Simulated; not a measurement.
# AlCo (Pm-3m): free strain along [100] against strain, fitted and tested on a withheld row

System: AlCo (Pm-3m), 1 Al and 1 Co in the cell. From the study “AlCo (Pm-3m): modes against uniaxial strain along [001]”.

Method: DFT LDA, scalar-relativistic, plane waves, PAW; PAW set soft_1. Settings shared by all rows: cutoff 420 eV. The runs are without spin polarisation, although Co often carries a moment. The PAW files were made for PBE; the program adapts parts of them to the functional of the run, but their partial waves stay those of PBE, an approximation that was not tested in this session. Only the zone centre was solved, so an instability at another wavevector cannot show here.

Stress is positive in compression; energies are extrapolated to zero smearing, and E0 is that at rest; the edges not held and the atoms are relaxed in each cell; all runs use 16×16×16 k points and Methfessel-Paxton smearing of 0.2 eV.

Results; the value marked ? is withheld:

```
strain (%)  free strain along [100] (%)
        -4                        1.178
        -3                            ?
        -2                        0.590
        -1                        0.299
         0                        0.000
         1                       -0.320
         2                       -0.645
         3                       -0.966
         4                       -1.280
```

**Question.** What free strain along [100] should the row at strain = -3 % hold? Fit a suitable law to the other rows.

**Law.** A free edge answers a strain in proportion at first, so a cubic holds the ratio and its change. In symbols, y = c0 + c1 x + c2 x² + c3 x³, both in %, with free strain along [100] in %.

**Fit.** Least squares on 8 rows gives c0 = -0.0094252, c1 = -0.3104, c2 = -0.0027912 and c3 = 1.8341e-4.

```
strain (%)  computed      fit  computed − fit
        -4     1.178   1.1758          0.0022
        -2     0.590   0.5987         -0.0087
        -1     0.299   0.2980          0.0010
         0     0.000  -0.0094          0.0094
         1    -0.320  -0.3224          0.0024
         2    -0.645  -0.6399         -0.0051
         3    -0.966  -0.9608         -0.0052
         4    -1.280  -1.2839          0.0039
```

At zero strain the ratio is −c1 = 0.31, the Poisson ratio for this pair of directions.

**Prediction.** At strain = -3 % the law predicts 0.8917 %. The computed value is 0.881 %, 0.0107 below the prediction (1.2 % of it). The row lies between fitted rows, so this is an interpolation. The miss is 1.9 times the rms residual of the fit, 0.0055.

Wall times in the study that this comes from, which may hold more runs than are used here (LDA, AlCo, 2 atoms, cutoff 420 eV), all on 4 threads of Arm Neoverse V2, shared host:

| run | k-mesh | runs | wall time |
| --- | --- | --- | --- |
| cell relaxation | 14×14×14 | 1 | 3 s |
| cell relaxation | 16×16×16 | 9 | 2.8 to 8.5 s each |
| DFPT phonons | 16×16×16 | 9 | 6.8 to 18 s each |

[Logs are printed without paths, hosts, clocks, repeated set-up lines and the standing remarks that a program may print on its own settings, such as how far it seeks lower states.]

[Hosts, paths, dates, database ids (printed as entryN), source tags and the programs' standing remarks are cut or masked in the printed files.]
